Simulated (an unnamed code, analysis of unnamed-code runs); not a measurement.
# Preparing AlN (P6_3mc) as a host crystal, part 3 of 3

Aim: the runs on the perfect crystal AlN (P6_3mc) that a defect calculation needs first.

unnamed code; plane-wave PAW DFT, PBE; relaxation of the host's cell and atoms; PAW set soft_1 (the session's first sound run).

So far. Step 2 (Host cell relaxation): Little changed from the start: no atom moved by 0.005 Å and no cell edge by 0.1 %.

## (6) Defect free supercell relaxed from displaced atoms

This step: plane-wave PAW DFT, PBE; relaxation of the defect-free supercell from random displacements, a test of the host's stability; PAW set soft_1 (unnamed code).

Contents of pristine.rattled/input.yaml:

```yaml
crystal:
  lattice:
    - [9.3892708731, 8.66e-08, 0.0]
    - [-4.6946355116, 8.1313470558, 0.0]
    - [0.0, 0.0, 10.0348066097]
  atoms:
    - { symbol: Al, position: [0.2222222222, 0.1111111111, 0.2496176868] }
    - { symbol: Al, position: [0.1111111111, 0.2222222222, 0.4996176868] }
    - { symbol: "N", position: [0.2222222222, 0.1111111111, 0.4403823132] }
    - { symbol: "N", position: [0.1111111111, 0.2222222222, 0.1903823132] }
    - { symbol: Al, position: [0.2222222222, 0.1111111111, 0.7496176868] }
    - { symbol: Al, position: [0.1111111111, 0.2222222222, 0.9996176868] }
    - { symbol: "N", position: [0.2222222222, 0.1111111111, 0.9403823132] }
    - { symbol: "N", position: [0.1111111111, 0.2222222222, 0.6903823132] }
    - { symbol: Al, position: [0.2222222222, 0.4444444444, 0.2496176868] }
    - { symbol: Al, position: [0.1111111111, 0.5555555556, 0.4996176868] }
    - { symbol: "N", position: [0.2222222222, 0.4444444444, 0.4403823132] }
    - { symbol: "N", position: [0.1111111111, 0.5555555556, 0.1903823132] }
    - { symbol: Al, position: [0.2222222222, 0.4444444444, 0.7496176868] }
    - { symbol: Al, position: [0.1111111111, 0.5555555556, 0.9996176868] }
    - { symbol: "N", position: [0.2222222222, 0.4444444444, 0.9403823132] }
    - { symbol: "N", position: [0.1111111111, 0.5555555556, 0.6903823132] }
    - { symbol: Al, position: [0.2222222222, 0.7777777778, 0.2496176868] }
    - { symbol: Al, position: [0.1111111111, 0.8888888889, 0.4996176868] }
    - { symbol: "N", position: [0.2222222222, 0.7777777778, 0.4403823132] }
    - { symbol: "N", position: [0.1111111111, 0.8888888889, 0.1903823132] }
    - { symbol: Al, position: [0.2222222222, 0.7777777778, 0.7496176868] }
    - { symbol: Al, position: [0.1111111111, 0.8888888889, 0.9996176868] }
    - { symbol: "N", position: [0.2222222222, 0.7777777778, 0.9403823132] }
    - { symbol: "N", position: [0.1111111111, 0.8888888889, 0.6903823132] }
    - { symbol: Al, position: [0.5555555556, 0.1111111111, 0.2496176868] }
    - { symbol: Al, position: [0.4444444444, 0.2222222222, 0.4996176868] }
    - { symbol: "N", position: [0.5555555556, 0.1111111111, 0.4403823132] }
    - { symbol: "N", position: [0.4444444444, 0.2222222222, 0.1903823132] }
    - { symbol: Al, position: [0.5555555556, 0.1111111111, 0.7496176868] }
    - { symbol: Al, position: [0.4444444444, 0.2222222222, 0.9996176868] }
    - { symbol: "N", position: [0.5555555556, 0.1111111111, 0.9403823132] }
    - { symbol: "N", position: [0.4444444444, 0.2222222222, 0.6903823132] }
    - { symbol: Al, position: [0.5555555556, 0.4444444444, 0.2496176868] }
    - { symbol: Al, position: [0.4444444444, 0.5555555556, 0.4996176868] }
    - { symbol: "N", position: [0.5555555556, 0.4444444444, 0.4403823132] }
    - { symbol: "N", position: [0.4444444444, 0.5555555556, 0.1903823132] }
    - { symbol: Al, position: [0.5555555556, 0.4444444444, 0.7496176868] }
    - { symbol: Al, position: [0.4444444444, 0.5555555556, 0.9996176868] }
    - { symbol: "N", position: [0.5555555556, 0.4444444444, 0.9403823132] }
    - { symbol: "N", position: [0.4444444444, 0.5555555556, 0.6903823132] }
    - { symbol: Al, position: [0.5555555556, 0.7777777778, 0.2496176868] }
    - { symbol: Al, position: [0.4444444444, 0.8888888889, 0.4996176868] }
    - { symbol: "N", position: [0.5555555556, 0.7777777778, 0.4403823132] }
    - { symbol: "N", position: [0.4444444444, 0.8888888889, 0.1903823132] }
    - { symbol: Al, position: [0.5555555556, 0.7777777778, 0.7496176868] }
    - { symbol: Al, position: [0.4444444444, 0.8888888889, 0.9996176868] }
    - { symbol: "N", position: [0.5555555556, 0.7777777778, 0.9403823132] }
    - { symbol: "N", position: [0.4444444444, 0.8888888889, 0.6903823132] }
    - { symbol: Al, position: [0.8888888889, 0.1111111111, 0.2496176868] }
    - { symbol: Al, position: [0.7777777778, 0.2222222222, 0.4996176868] }
    - { symbol: "N", position: [0.8888888889, 0.1111111111, 0.4403823132] }
    - { symbol: "N", position: [0.7777777778, 0.2222222222, 0.1903823132] }
    - { symbol: Al, position: [0.8888888889, 0.1111111111, 0.7496176868] }
    - { symbol: Al, position: [0.7777777778, 0.2222222222, 0.9996176868] }
    - { symbol: "N", position: [0.8888888889, 0.1111111111, 0.9403823132] }
    - { symbol: "N", position: [0.7777777778, 0.2222222222, 0.6903823132] }
    - { symbol: Al, position: [0.8888888889, 0.4444444444, 0.2496176868] }
    - { symbol: Al, position: [0.7777777778, 0.5555555556, 0.4996176868] }
    - { symbol: "N", position: [0.8888888889, 0.4444444444, 0.4403823132] }
    - { symbol: "N", position: [0.7777777778, 0.5555555556, 0.1903823132] }
    - { symbol: Al, position: [0.8888888889, 0.4444444444, 0.7496176868] }
    - { symbol: Al, position: [0.7777777778, 0.5555555556, 0.9996176868] }
    - { symbol: "N", position: [0.8888888889, 0.4444444444, 0.9403823132] }
    - { symbol: "N", position: [0.7777777778, 0.5555555556, 0.6903823132] }
    - { symbol: Al, position: [0.8888888889, 0.7777777778, 0.2496176868] }
    - { symbol: Al, position: [0.7777777778, 0.8888888889, 0.4996176868] }
    - { symbol: "N", position: [0.8888888889, 0.7777777778, 0.4403823132] }
    - { symbol: "N", position: [0.7777777778, 0.8888888889, 0.1903823132] }
    - { symbol: Al, position: [0.8888888889, 0.7777777778, 0.7496176868] }
    - { symbol: Al, position: [0.7777777778, 0.8888888889, 0.9996176868] }
    - { symbol: "N", position: [0.8888888889, 0.7777777778, 0.9403823132] }
    - { symbol: "N", position: [0.7777777778, 0.8888888889, 0.6903823132] }
basis:
  ecutwfc: 420
  xc_grid: 2
hamiltonian:
  xc: pbe
  pseudopotentials: { kind: paw, paw: { folder: soft_1 } }
kpoints:
  mp_grid: { grid: [1, 1, 1] }
scf:
  occupations: { method: fermi_dirac, width: 0.01 }
  max_iter: 80
output:
  forces: true
relax:
  f_tol: 0.01
  max_steps: 120
  random_displacement: { amplitude: 0.08, seed: 318 }
checkpoint:
  write: "../pristine.rattled.run"
  compress: false
  write_wavefunctions: false
  write_every: 100000
```

Started as:

```
> dft run input.yaml --threads 4 --pin off --max-ram 7536MiB --backend cpu --events-out ev --progress --plain --runs-dir out
```

Numbers of over 12 decimals in the logs are rounded to 6 here.

Log:

```text
[...]
Crystal: 72 atoms, lattice volume = 766.132 Å³
Basis set: ecut = 420 eV, 14913 PW (Γ), exchange–correlation on 128×128×144 points (8 copies of the dense FFT grid, shifted against one another)
Bands: 216, of which v1, the nominal top of the filled ones, is band 144 counted from 1 (143 counted from 0)
Symmetry: 1 space group operations
k-points: 1
[...]
SCF iter   1: F=—  HF=-33319.132342 eV  |F-HF|=—  |Δ(HF+E_count)|=         —  Δρ=1.39e-1  dr2=1.83e2  ethr=3.10e-3  ⟨swp⟩=6.0  Hψ=957  notcnv=0  defer=3
[...]
SCF iter   9: F=-33265.270624 eV  HF=-33265.270624 eV  |F-HF|=5.07e-7  |Δ(HF+E_count)|=   3.16e-6  Δρ=1.01e-5  dr2=7.57e-7  ethr=8.68e-10  ⟨swp⟩=3.0  Hψ=508  notcnv=0
SCF 1 converged in 9 iterations: F = -33265.270624 eV  dr2 = 7.57e-7
[...]
relax step   1: F+E_penalty+E_count = -33265.27062351 eV  Δ(F+E_penalty+E_count) = +0.000e0 eV  max|allowed force component| = 2.781e0 eV/Å  Δτ_max = 0.0000 Å  (9 SCF iters, dr2 threshold 2.50e-6 eV, accepted)
[...]
relax step   2: F+E_penalty+E_count = -33268.59528632 eV  Δ(F+E_penalty+E_count) = -3.325e0 eV  max|allowed force component| = 1.603e0 eV/Å  Δτ_max = 0.0775 Å  (6 SCF iters, dr2 threshold 1.00e-4 eV, accepted)
relax step   3: F+E_penalty+E_count = -33270.03680057 eV  Δ(F+E_penalty+E_count) = -1.442e0 eV  max|allowed force component| = 2.464e-2 eV/Å  Δτ_max = 0.0700 Å  (5 SCF iters, dr2 threshold 1.00e-4 eV, accepted)
relax step   4: F+E_penalty+E_count = -33270.03682144 eV  Δ(F+E_penalty+E_count) = -2.087e-5 eV  max|allowed force component| = 2.480e-2 eV/Å  Δτ_max = 0.0000 Å  (4 SCF iters, accepted)
SCF iter   1: F=—  HF=-33270.037563 eV  |F-HF|=—  |Δ(HF+E_count)|=         —  Δρ=1.69e-4  dr2=2.52e-4  ethr=1.64e-6  ⟨swp⟩=3.0  Hψ=392  notcnv=0  defer=67
[...]
SCF iter   5: F=-33270.037223 eV  HF=-33270.037223 eV  |F-HF|=1.76e-8  |Δ(HF+E_count)|=   6.17e-8  Δρ=2.00e-6  dr2=2.97e-8  ethr=3.47e-11  ⟨swp⟩=3.0  Hψ=508  notcnv=0
SCF 5 converged in 5 iterations: F = -33270.037223 eV  dr2 = 2.97e-8
relax step   5: F+E_penalty+E_count = -33270.03722307 eV  Δ(F+E_penalty+E_count) = -4.016e-4 eV  max|allowed force component| = 4.991e-4 eV/Å  Δτ_max = 0.0023 Å  (5 SCF iters, accepted)
SCF converged after 5 iterations
Free energy (F): -33270.037223 eV
[...]
Internal energy: -33270.037223 eV  (E = F + TS)
E sigma→0 (E₀):  -33270.037223 eV
Fermi energy:    9.015226 eV
[...]
--- Forces (eV/Å), atoms counted from 1 ---
  atom   1  Al     0.00003818    -0.00003235    -0.00020576
  atom   2  Al    -0.00018593    -0.00007427    -0.00023523
  atom   3  N      0.00006683    -0.00018747     0.00021663
  atom   4  N     -0.00004880    -0.00004941     0.00004902
  atom   5  Al    -0.00020133    -0.00007278     0.00000720
  atom   6  Al    -0.00003059    -0.00001190    -0.00005148
  atom   7  N     -0.00007572     0.00003625     0.00001136
  atom   8  N     -0.00000188    -0.00014243     0.00001915
  atom   9  Al    -0.00014606     0.00000161    -0.00031312
  atom  10  Al    -0.00002939    -0.00004960    -0.00007449
  atom  11  N     -0.00016226     0.00009284     0.00003815
  atom  12  N     -0.00002758     0.00008209     0.00004456
  atom  13  Al    -0.00001521    -0.00007628    -0.00013414
  atom  14  Al     0.00002334    -0.00003081    -0.00014224
  atom  15  N     -0.00003416     0.00009384     0.00004591
  atom  16  N     -0.00017869     0.00020821    -0.00009494
  atom  17  Al     0.00004348    -0.00018216    -0.00021459
  atom  18  Al    -0.00007283     0.00002449     0.00005932
  atom  19  N      0.00011158     0.00000460     0.00020173
  atom  20  N      0.00016910     0.00012276     0.00003601
  atom  21  Al    -0.00001732    -0.00006019    -0.00005316
  atom  22  Al     0.00008957     0.00009179     0.00027753
  atom  23  N      0.00012869     0.00002059    -0.00006882
  atom  24  N      0.00017787    -0.00003062    -0.00020994
  atom  25  Al     0.00004321     0.00019294    -0.00032801
  atom  26  Al    -0.00001903    -0.00003708    -0.00030839
  atom  27  N      0.00003500    -0.00016167     0.00049736
  atom  28  N      0.00002486    -0.00016783     0.00033103
  atom  29  Al     0.00006913    -0.00014823    -0.00010942
  atom  30  Al     0.00000892     0.00003899     0.00004355
  atom  31  N     -0.00007361     0.00005971     0.00022890
  atom  32  N      0.00015586    -0.00011996     0.00016622
  atom  33  Al     0.00009683    -0.00017670    -0.00021250
  atom  34  Al     0.00003908     0.00009262    -0.00023570
  atom  35  N      0.00003692     0.00004121     0.00017122
  atom  36  N      0.00001763     0.00008108     0.00012039
  atom  37  Al    -0.00022060     0.00014797     0.00003743
  atom  38  Al     0.00021110     0.00005916    -0.00014843
  atom  39  N     -0.00005071     0.00013693     0.00003171
  atom  40  N     -0.00007871    -0.00009238     0.00030059
[...]
atom  61  Al     0.00024908     0.00004037    -0.00010911
  atom  62  Al    -0.00031045    -0.00008640    -0.00004921
  atom  63  N      0.00000785     0.00000210    -0.00000873
  atom  64  N      0.00011163    -0.00016509    -0.00021103
  atom  65  Al     0.00006980     0.00011830     0.00032532
  atom  66  Al     0.00004092     0.00009005    -0.00001963
  atom  67  N     -0.00002607    -0.00006809    -0.00003200
  atom  68  N     -0.00001679     0.00011305     0.00001866
  atom  69  Al    -0.00012750     0.00001378     0.00032670
  atom  70  Al    -0.00002268    -0.00009777    -0.00000227
  atom  71  N     -0.00008225    -0.00003585    -0.00006960
  atom  72  N      0.00020823     0.00015130     0.00006411
  max |Σ_I F_I| component: 1.26e-4 eV/Å
--- Relaxed structure (5 steps of the walk, 5 accepted, 0 SCFs on fresh bases) ---
  F+E_penalty+E_count = -33270.03722307 eV   max|allowed force component| = 4.991e-4 eV/Å
  atoms:
    - { symbol: Al, position: [0.222842, 0.110645, 0.249313] }
    - { symbol: Al, position: [0.111732, 0.221756, 0.499316] }
    - { symbol: N, position: [0.222843, 0.110646, 0.440653] }
    - { symbol: N, position: [0.111732, 0.221756, 0.190654] }
    - { symbol: Al, position: [0.222844, 0.110646, 0.749314] }
    - { symbol: Al, position: [0.111732, 0.221755, 0.999314] }
    - { symbol: N, position: [0.222843, 0.110644, 0.940653] }
    - { symbol: N, position: [0.111732, 0.221756, 0.690655] }
    - { symbol: Al, position: [0.222842, 0.443977, 0.249317] }
    - { symbol: Al, position: [0.111730, 0.555088, 0.499315] }
    - { symbol: N, position: [0.222843, 0.443977, 0.440656] }
    - { symbol: N, position: [0.111730, 0.555087, 0.190656] }
    - { symbol: Al, position: [0.222843, 0.443978, 0.749315] }
    - { symbol: Al, position: [0.111730, 0.555087, 0.999316] }
    - { symbol: N, position: [0.222841, 0.443976, 0.940654] }
    - { symbol: N, position: [0.111730, 0.555087, 0.690655] }
    - { symbol: Al, position: [0.222839, 0.777311, 0.249314] }
    - { symbol: Al, position: [0.111729, 0.888423, 0.499313] }
    - { symbol: N, position: [0.222838, 0.777310, 0.440653] }
    - { symbol: N, position: [0.111728, 0.888421, 0.190652] }
    - { symbol: Al, position: [0.222839, 0.777310, 0.749314] }
    - { symbol: Al, position: [0.111728, 0.888421, 0.999311] }
    - { symbol: N, position: [0.222838, 0.777309, 0.940655] }
    - { symbol: N, position: [0.111729, 0.888423, 0.690654] }
    - { symbol: Al, position: [0.556173, 0.110643, 0.249315] }
    - { symbol: Al, position: [0.445065, 0.221757, 0.499314] }
    - { symbol: N, position: [0.556175, 0.110645, 0.440652] }
    - { symbol: N, position: [0.445065, 0.221756, 0.190652] }
    - { symbol: Al, position: [0.556175, 0.110645, 0.749314] }
    - { symbol: Al, position: [0.445065, 0.221755, 0.999313] }
    - { symbol: N, position: [0.556175, 0.110642, 0.940652] }
    - { symbol: N, position: [0.445065, 0.221757, 0.690653] }
    - { symbol: Al, position: [0.556175, 0.443979, 0.249314] }
    - { symbol: Al, position: [0.445064, 0.555089, 0.499315] }
    - { symbol: N, position: [0.556176, 0.443979, 0.440653] }
    - { symbol: N, position: [0.445063, 0.555088, 0.190653] }
    - { symbol: Al, position: [0.556177, 0.443978, 0.749314] }
    - { symbol: Al, position: [0.445063, 0.555088, 0.999314] }
    - { symbol: N, position: [0.556175, 0.443977, 0.940653] }
    - { symbol: N, position: [0.445065, 0.555089, 0.690653] }
    - { symbol: Al, position: [0.556173, 0.777310, 0.249313] }
    - { symbol: Al, position: [0.445058, 0.888421, 0.499315] }
    - { symbol: N, position: [0.556170, 0.777311, 0.440653] }
    - { symbol: N, position: [0.445061, 0.888420, 0.190653] }
    - { symbol: Al, position: [0.556172, 0.777311, 0.749312] }
    - { symbol: Al, position: [0.445060, 0.888420, 0.999314] }
    - { symbol: N, position: [0.556173, 0.777312, 0.940652] }
    - { symbol: N, position: [0.445060, 0.888422, 0.690653] }
    - { symbol: Al, position: [0.889510, 0.110643, 0.249313] }
    - { symbol: Al, position: [0.778398, 0.221756, 0.499315] }
    - { symbol: N, position: [0.889510, 0.110646, 0.440653] }
    - { symbol: N, position: [0.778397, 0.221753, 0.190654] }
    - { symbol: Al, position: [0.889508, 0.110643, 0.749314] }
    - { symbol: Al, position: [0.778397, 0.221753, 0.999315] }
    - { symbol: N, position: [0.889509, 0.110643, 0.940654] }
    - { symbol: N, position: [0.778398, 0.221754, 0.690655] }
    - { symbol: Al, position: [0.889507, 0.443976, 0.249315] }
    - { symbol: Al, position: [0.778399, 0.555089, 0.499314] }
    - { symbol: N, position: [0.889508, 0.443977, 0.440654] }
    - { symbol: N, position: [0.778397, 0.555088, 0.190653] }
    - { symbol: Al, position: [0.889507, 0.443976, 0.749316] }
    - { symbol: Al, position: [0.778399, 0.555089, 0.999313] }
    - { symbol: N, position: [0.889508, 0.443976, 0.940655] }
    - { symbol: N, position: [0.778398, 0.555089, 0.690655] }
    - { symbol: Al, position: [0.889506, 0.777309, 0.249311] }
    - { symbol: Al, position: [0.778394, 0.888422, 0.499311] }
    - { symbol: N, position: [0.889507, 0.777312, 0.440653] }
    - { symbol: N, position: [0.778395, 0.888420, 0.190653] }
    - { symbol: Al, position: [0.889507, 0.777312, 0.749310] }
    - { symbol: Al, position: [0.778395, 0.888421, 0.999312] }
    - { symbol: N, position: [0.889507, 0.777311, 0.940652] }
    - { symbol: N, position: [0.778393, 0.888421, 0.690652] }
```

The job ended after 15 s (4 threads of Arm Neoverse V1, shared host; peak memory 0.82 GiB).

The steps of the relaxation:

| step | energy less that of the first step (eV) | largest force component (eV/Å) |
| --- | --- | --- |
| 1 | 0.0000 | 2.7808 |
| 2 | -3.3247 | 1.6034 |
| 3 | -4.7662 | 0.0246 |
| 4 | -4.7662 | 0.0248 |
| 5 | -4.7666 | 0.0005 |

The relaxation ends 66 meV an atom lower than the displaced start, with a largest force component of 5.0e-4 eV/Å.

## (7) Summary of results

```json
{
  "primitive cell vectors, lengths": "3.130, 3.130, 5.017 Å",
  "supercell relaxed in its symmetry less the displaced and relaxed one": "0.000 eV",
  "energy an atom at the zone centre alone less that on the dense mesh": "0.046 eV"
}
```

In words: Step 6: The energy fell by 4.767 eV from the randomly displaced start; the atoms end within 0.005 Å of the sites as typed, once the mean shift is taken out. The displaced cell ends within 0.01 eV of the symmetric one relaxed in its symmetry, so no lower structure shows in this supercell. All at zero temperature.

[Logs are printed without paths, hosts, clocks, repeated set-up lines and the standing remarks that a program may print on its own settings, such as how far it seeks lower states.]

[Hosts, paths, dates, database ids (printed as entryN), source tags and the programs' standing remarks are cut or masked in the printed files.]

[Runs of the host that timed out are not shown.]

[For some hosts the program warned that the k-mesh of the response run may be too coarse for force constants and the static dielectric constant; such warnings are not always shown.]
